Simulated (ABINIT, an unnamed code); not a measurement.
# NbC (Niobocarbide): phonons by linear response, part 3 of 4

How does NbC (Niobocarbide) vibrate, and is this structure a minimum?

ABINIT 10.8.3; DFT PBE, scalar-relativistic, plane waves, PseudoDojo norm-conserving pseudopotentials.

So far. Step 4 (Self-consistent run for the response): The cell stands at -0.75 GPa: the relaxation ran with a smoothed and higher cutoff, and the difference is a stress of the finite basis. Step 5 (Linear response at Γ): The acoustic modes at Γ come out as far as 6.5 cm⁻¹ from zero, where they should vanish, a small numerical error. The relaxed cell has a = 4.486 Å (conventional setting).

## 7. Interpolated phonon bands

anaddb transforms the dynamical matrices to force constants and back along the path; points of the mesh come back as solved, but for the sum rule and, in polar crystals, the LO-TO term at Γ; the rest is interpolation.

Contents of anaddb.abi:

```
ddb_filepath "all_DDB"
output_file "anaddb.abo"
outdata_prefix "anaddb"
ifcflag 1
ngqpt 2 2 2
nqshft 1
q1shft 0.0 0.0 0.0
asr 1
chneut 0
dipdip 0
dipquad 0
quadquad 0
enunit 0
eivec 0
nph1l 62
qph1l 
    0.0 0.0 0.0 1.0
    0.05 0.0 0.05 1.0
    0.1 0.0 0.1 1.0
    0.15 0.0 0.15 1.0
    0.2 0.0 0.2 1.0
    0.25 0.0 0.25 1.0
    0.3 0.0 0.3 1.0
    0.35 0.0 0.35 1.0
    0.4 0.0 0.4 1.0
    0.45 0.0 0.45 1.0
    0.5 0.0 0.5 1.0
    0.5125 0.025 0.5125 1.0
    0.525 0.05 0.525 1.0
    0.5375 0.075 0.5375 1.0
    0.55 0.1 0.55 1.0
    0.5625 0.125 0.5625 1.0
    0.575 0.15 0.575 1.0
    0.5875 0.175 0.5875 1.0
    0.6 0.2 0.6 1.0
    0.6125 0.225 0.6125 1.0
    0.625 0.25 0.625 1.0
    0.375 0.375 0.75 1.0
    0.3375 0.3375 0.675 1.0
    0.3 0.3 0.6 1.0
    0.2625 0.2625 0.525 1.0
    0.225 0.225 0.45 1.0
    0.1875 0.1875 0.375 1.0
    0.15 0.15 0.3 1.0
    0.1125 0.1125 0.225 1.0
    0.075 0.075 0.15 1.0
    0.0375 0.0375 0.075 1.0
    0.0 0.0 0.0 1.0
    0.05 0.05 0.05 1.0
    0.1 0.1 0.1 1.0
    0.15 0.15 0.15 1.0
    0.2 0.2 0.2 1.0
    0.25 0.25 0.25 1.0
    0.3 0.3 0.3 1.0
    0.35 0.35 0.35 1.0
    0.4 0.4 0.4 1.0
    0.45 0.45 0.45 1.0
    0.5 0.5 0.5 1.0
    0.5 0.475 0.525 1.0
    0.5 0.45 0.55 1.0
    0.5 0.425 0.575 1.0
    0.5 0.4 0.6 1.0
    0.5 0.375 0.625 1.0
    0.5 0.35 0.65 1.0
    0.5 0.325 0.675 1.0
    0.5 0.3 0.7 1.0
    0.5 0.275 0.725 1.0
    0.5 0.25 0.75 1.0
    0.5 0.225 0.725 1.0
    0.5 0.2 0.7 1.0
    0.5 0.175 0.675 1.0
    0.5 0.15 0.65 1.0
    0.5 0.125 0.625 1.0
    0.5 0.1 0.6 1.0
    0.5 0.075 0.575 1.0
    0.5 0.05 0.55 1.0
    0.5 0.025 0.525 1.0
    0.5 0.0 0.5 1.0
```

Contents of mrgddb.in:

```
all_DDB
merged
3
dfpt_gammao_DDB
dfpt_qo_DS1_DDB
dfpt_qo_DS2_DDB
```

On the command line:

```
mrgddb < mrgddb.in > mrgddb.log
OMP_NUM_THREADS=1 anaddb anaddb.abi > anaddb.log
```

anaddb.abo, the main output file:

```text
[banners, grids, parts of the stress and lines that vanish by symmetry left out]
-outvars_anaddb: echo values of input variables ----------------------

 Flags :
[...]
Phonon wavevector (reduced coordinates) :  0.00000  0.00000  0.00000
 Phonon energies in Hartree :
[...]
Phonon frequencies in cm-1    :
-  0.000000E+00  0.000000E+00  0.000000E+00  5.179691E+02  5.179691E+02
-  5.179691E+02
[...]
Phonon wavevector (reduced coordinates) :  0.05000  0.00000  0.05000
 Phonon energies in Hartree :
[...]
Phonon frequencies in cm-1    :
-  2.493089E+01  2.493089E+01  4.253694E+01  5.203036E+02  5.203036E+02
-  5.206095E+02
[...]
Phonon wavevector (reduced coordinates) :  0.10000  0.00000  0.10000
 Phonon energies in Hartree :
[...]
Phonon frequencies in cm-1    :
-  4.912898E+01  4.912898E+01  8.196013E+01  5.266067E+02  5.266067E+02
-  5.280987E+02
[...]
Phonon wavevector (reduced coordinates) :  0.15000  0.00000  0.15000
 Phonon energies in Hartree :
[...]
Phonon frequencies in cm-1    :
-  7.279691E+01  7.279691E+01  1.164808E+02  5.349514E+02  5.349514E+02
-  5.390643E+02
[...]
Phonon wavevector (reduced coordinates) :  0.20000  0.00000  0.20000
 Phonon energies in Hartree :
[...]
Phonon frequencies in cm-1    :
-  9.681880E+01  9.681880E+01  1.460065E+02  5.427699E+02  5.427699E+02
-  5.512894E+02
  Phonon wavevector (reduced coordinates) :  0.25000  0.00000  0.25000
 Phonon energies in Hartree :
[...]
Phonon frequencies in cm-1    :
-  1.216024E+02  1.216024E+02  1.713487E+02  5.477671E+02  5.477671E+02
-  5.623613E+02
  Phonon wavevector (reduced coordinates) :  0.30000  0.00000  0.30000
 Phonon energies in Hartree :
[...]
Phonon frequencies in cm-1    :
-  1.463050E+02  1.463050E+02  1.930825E+02  5.487669E+02  5.487669E+02
-  5.705734E+02
  Phonon wavevector (reduced coordinates) :  0.35000  0.00000  0.35000
 Phonon energies in Hartree :
[...]
Phonon frequencies in cm-1    :
-  1.690085E+02  1.690085E+02  2.110232E+02  5.461176E+02  5.461176E+02
-  5.754486E+02
  Phonon wavevector (reduced coordinates) :  0.40000  0.00000  0.40000
 Phonon energies in Hartree :
[...]
Phonon frequencies in cm-1    :
-  1.873895E+02  1.873895E+02  2.244812E+02  5.415248E+02  5.415248E+02
-  5.776193E+02
  Phonon wavevector (reduced coordinates) :  0.45000  0.00000  0.45000
 Phonon energies in Hartree :
[...]
Phonon frequencies in cm-1    :
-  1.993628E+02  1.993628E+02  2.327890E+02  5.373701E+02  5.373701E+02
-  5.782426E+02
  Phonon wavevector (reduced coordinates) :  0.50000  0.00000  0.50000
 Phonon energies in Hartree :
[...]
Phonon frequencies in cm-1    :
-  2.035188E+02  2.035188E+02  2.355888E+02  5.357137E+02  5.357137E+02
-  5.783220E+02
  Phonon wavevector (reduced coordinates) :  0.51250  0.02500  0.51250
 Phonon energies in Hartree :
[...]
Phonon frequencies in cm-1    :
-  2.033327E+02  2.034923E+02  2.352559E+02  5.358850E+02  5.361783E+02
-  5.784689E+02
  Phonon wavevector (reduced coordinates) :  0.52500  0.05000  0.52500
 Phonon energies in Hartree :
[...]
Phonon frequencies in cm-1    :
-  2.027739E+02  2.034071E+02  2.342602E+02  5.363941E+02  5.375593E+02
-  5.789039E+02
  Phonon wavevector (reduced coordinates) :  0.53750  0.07500  0.53750
 Phonon energies in Hartree :
[...]
Phonon frequencies in cm-1    :
-  2.018414E+02  2.032465E+02  2.326107E+02  5.372274E+02  5.398180E+02
-  5.796094E+02
[...]
Phonon wavevector (reduced coordinates) :  0.50000  0.47500  0.52500
 Phonon energies in Hartree :
[...]
Phonon frequencies in cm-1    :
-  1.082369E+02  1.087397E+02  1.598962E+02  5.791165E+02  5.798954E+02
-  6.426261E+02
  Phonon wavevector (reduced coordinates) :  0.50000  0.45000  0.55000
 Phonon energies in Hartree :
[...]
Phonon frequencies in cm-1    :
-  1.160426E+02  1.178270E+02  1.636498E+02  5.768505E+02  5.798735E+02
-  6.386386E+02
  Phonon wavevector (reduced coordinates) :  0.50000  0.42500  0.57500
 Phonon energies in Hartree :
[...]
Phonon frequencies in cm-1    :
-  1.273171E+02  1.306893E+02  1.692692E+02  5.733798E+02  5.798427E+02
-  6.323165E+02
  Phonon wavevector (reduced coordinates) :  0.50000  0.40000  0.60000
 Phonon energies in Hartree :
[...]
Phonon frequencies in cm-1    :
-  1.403694E+02  1.452189E+02  1.759723E+02  5.691327E+02  5.798095E+02
-  6.241319E+02
  Phonon wavevector (reduced coordinates) :  0.50000  0.37500  0.62500
 Phonon energies in Hartree :
[...]
Phonon frequencies in cm-1    :
-  1.537587E+02  1.597039E+02  1.829141E+02  5.646440E+02  5.797803E+02
-  6.147182E+02
  Phonon wavevector (reduced coordinates) :  0.50000  0.35000  0.65000
 Phonon energies in Hartree :
[...]
Phonon frequencies in cm-1    :
-  1.663879E+02  1.728898E+02  1.892997E+02  5.604851E+02  5.797593E+02
-  6.048451E+02
[...]
Phonon wavevector (reduced coordinates) :  0.50000  0.02500  0.52500
 Phonon energies in Hartree :
[...]
Phonon frequencies in cm-1    :
-  2.032374E+02  2.033784E+02  2.349260E+02  5.361434E+02  5.365500E+02
-  5.786127E+02
  Phonon wavevector (reduced coordinates) :  0.50000  0.00000  0.50000
 Phonon energies in Hartree :
[...]
Phonon frequencies in cm-1    :
-  2.035188E+02  2.035188E+02  2.355888E+02  5.357137E+02  5.357137E+02
-  5.783220E+02
-
```

This step gave:

| Property | Result |
| --- | --- |
| lowest frequency on the path | 0 cm⁻¹ |

Anaddb. Phonon branches along the path, in cm⁻¹:

| point | branch 1 | branch 2 | branch 3 | branch 4 | branch 5 | branch 6 |
| --- | --- | --- | --- | --- | --- | --- |
| Γ | 0 | 0 | 0 | 518 | 518 | 518 |
| halfway | 122 | 122 | 171 | 548 | 548 | 562 |
| X | 204 | 204 | 236 | 536 | 536 | 578 |
| halfway | 199 | 203 | 227 | 540 | 547 | 582 |
| U | 185 | 198 | 205 | 549 | 572 | 589 |
| jump to K | 185 | 198 | 205 | 549 | 572 | 589 |
| halfway | 108 | 119 | 151 | 548 | 568 | 587 |
| Γ | 0 | 0 | 0 | 518 | 518 | 518 |
| halfway | 93 | 93 | 130 | 547 | 547 | 581 |
| L | 105 | 105 | 159 | 580 | 580 | 644 |
| halfway | 154 | 160 | 183 | 565 | 580 | 615 |
| W | 196 | 199 | 199 | 554 | 580 | 580 |
| halfway | 198 | 200 | 221 | 545 | 554 | 583 |
| X | 204 | 204 | 236 | 536 | 536 | 578 |

The phonon branches as a text plot (rows in cm⁻¹):

```
    631 |                                     ********
    604 |                  *****             *        ***
    577 |       ************ *****          * *******************
    550 |   ********* **************      ****         *********
    523 |****        **           *********                     *
    496 |
    470 |
    443 |
    416 |
    389 |
    362 |
    335 |
    309 |
    282 |
    255 |
    228 |         *******                                    ****
    201 |       **  ********                           **********
    174 |      * ***      ******                   ******
    148 |    ** *           *** *            ******  **
    121 |   *  *               *****       **     ***
     94 |  * **                  ***      ********
     67 |   *                     ***    **
     40 | **                        **  **
     13 |**                          ****
         Γ           X  U|K            Γ         L        W     X
```

All branches are real along the path.

## 8. Density of states

Sums over the zone need many more wavevectors than were solved, so the interpolation is sampled on a dense mesh.

Contents of anaddb.abi:

```
ddb_filepath "all_DDB"
output_file "anaddb.abo"
outdata_prefix "anaddb"
ifcflag 1
ngqpt 2 2 2
nqshft 1
q1shft 0.0 0.0 0.0
asr 1
chneut 0
dipdip 0
dipquad 0
quadquad 0
prtdos 2
ng2qpt 17 17 17
dosdeltae 4.5563e-06
ntemper 11
temperinc 100.0
tempermin 0.0
```

On the command line:

```
OMP_NUM_THREADS=1 anaddb anaddb.abi > anaddb.log
```

anaddb.abo, the main output file:

```text
-outvars_anaddb: echo values of input variables ----------------------

 Flags :
     ifcflag         1
 Miscellaneous information :
         asr         1
      chneut         0
 Interatomic Force Constants Inputs :
      dipdip         0
     dipquad         0
    quadquad         0
      ifcana         0
      ifcout         0
 Description of grid 1 :
        brav         1
       ngqpt         2         2         2
      nqshft         1
      q1shft
                     0.00000000E+00  0.00000000E+00  0.00000000E+00
 Phonon DOS information :
   dosdeltae  4.55630000E-06
    dossmear  4.55633525E-06
 Description of grid 2 (Fourier interp. or BZ sampling):
      ng2qpt        17        17        17
      ngrids         4
      q2shft         0.00000000E+00  0.00000000E+00  0.00000000E+00

================================================================================

 read the DDB information and perform some checks

  ==== Info on the Cryst% object ====
 Real(R)+Recip(G) space primitive vectors, cartesian coordinates (Bohr,Bohr^-1):
 R(1)=  0.0000000  4.2389231  4.2389231  G(1)= -0.1179545  0.1179545  0.1179545
 R(2)=  4.2389231  0.0000000  4.2389231  G(2)=  0.1179545 -0.1179545  0.1179545
 R(3)=  4.2389231  4.2389231  0.0000000  G(3)=  0.1179545  0.1179545 -0.1179545
 Unit cell volume ucvol=  1.5233392E+02 bohr^3
 Angles (23,13,12)=  6.00000000E+01  6.00000000E+01  6.00000000E+01 degrees
 Time-reversal symmetry is present
 Reduced atomic positions [iatom, xred, symbol]:
    1)    0.0000000  0.0000000  0.0000000  Nb
    2)    0.5000000  0.5000000  0.5000000   C

 DDB file with 3 blocks has been read.

================================================================================

 Calculation of the interatomic forces

       Homogeneous q point set in the B.Z.
 Grid q points  :        8
  1)   0.00000000E+00  0.00000000E+00  0.00000000E+00
  2)   5.00000000E-01  0.00000000E+00  0.00000000E+00
  3)   0.00000000E+00  5.00000000E-01  0.00000000E+00
  4)   5.00000000E-01  5.00000000E-01  0.00000000E+00
  5)   0.00000000E+00  0.00000000E+00  5.00000000E-01
  6)   5.00000000E-01  0.00000000E+00  5.00000000E-01
  7)   0.00000000E+00  5.00000000E-01  5.00000000E-01
  8)   5.00000000E-01  5.00000000E-01  5.00000000E-01

 The interatomic forces have been obtained

================================================================================

 Calculation of phonon density of states

 Average speed of sound partial sums:     0.1697683540E-02 (at units)
-                                   =           3.7140 [km/s]

 Debye frequency from partial sums:     0.1239010142E-02 (Ha)
-                                 =     0.8152295109E+01 (THz)
-Debye temperature from partial sums:     0.3912484584E+03 (K)

 Average speed of sound:     0.2147466500E-02 (at units)
-                      =           4.6980 [km/s]

 Debye frequency from DOS:     0.1567272528E-02 (Ha)
-                        =     0.1031215785E+02 (THz)
-Debye temperature from DOS:     0.4949055213E+03 (K)

-
```

Read from the output:

```
share of modes beyond 3i cm⁻¹ on the dense interpolated mesh : 0
```

The phonon density of states has structure finer than the step of the table below, so its rows give means over 20 cm⁻¹, whole bins alone (the curve runs from -30 to 674 cm⁻¹). Peaks (cm⁻¹: height): 194.0: 0.0386, 558.0: 0.0669, 578.0: 0.0554.

Tetrahedra. Phonon density of states against wavenumber; means over each step:

| wavenumber (cm⁻¹) | phonon density of states (1/cm⁻¹/cell) |
| --- | --- |
| 0 | 1.0e-6 |
| 20 | 9.5e-5 |
| 40 | 6.3e-4 |
| 60 | 0.00175 |
| 80 | 0.00401 |
| 100 | 0.00975 |
| 120 | 0.0185 |
| 140 | 0.0213 |
| 160 | 0.0288 |
| 180 | 0.0349 |
| 200 | 0.0248 |
| 220 | 0.00502 |
| 240 | 3.9e-4 |
| 260 | 0 |
| 280 | 0 |
| 300 | 0 |
| 320 | 0 |
| 340 | 0 |
| 360 | 0 |
| 380 | 0 |
| 400 | 0 |
| 420 | 0 |
| 440 | 0 |
| 460 | 0 |
| 480 | 0 |
| 500 | 0 |
| 520 | 0.00188 |
| 540 | 0.0207 |
| 560 | 0.0536 |
| 580 | 0.0439 |
| 600 | 0.0202 |
| 620 | 0.00828 |
| 640 | 0.00199 |
| 660 | 0 |

[end of part 3 of 4]

[Host names and launcher messages were left out of these logs when they were recorded.]

[Logs are printed without paths, hosts, clocks, repeated set-up lines and the standing remarks that a program may print on its own settings, such as how far it seeks lower states.]

[Hosts, paths, dates, database ids (printed as entryN), source tags and the programs' standing remarks are cut or masked in the printed files.]
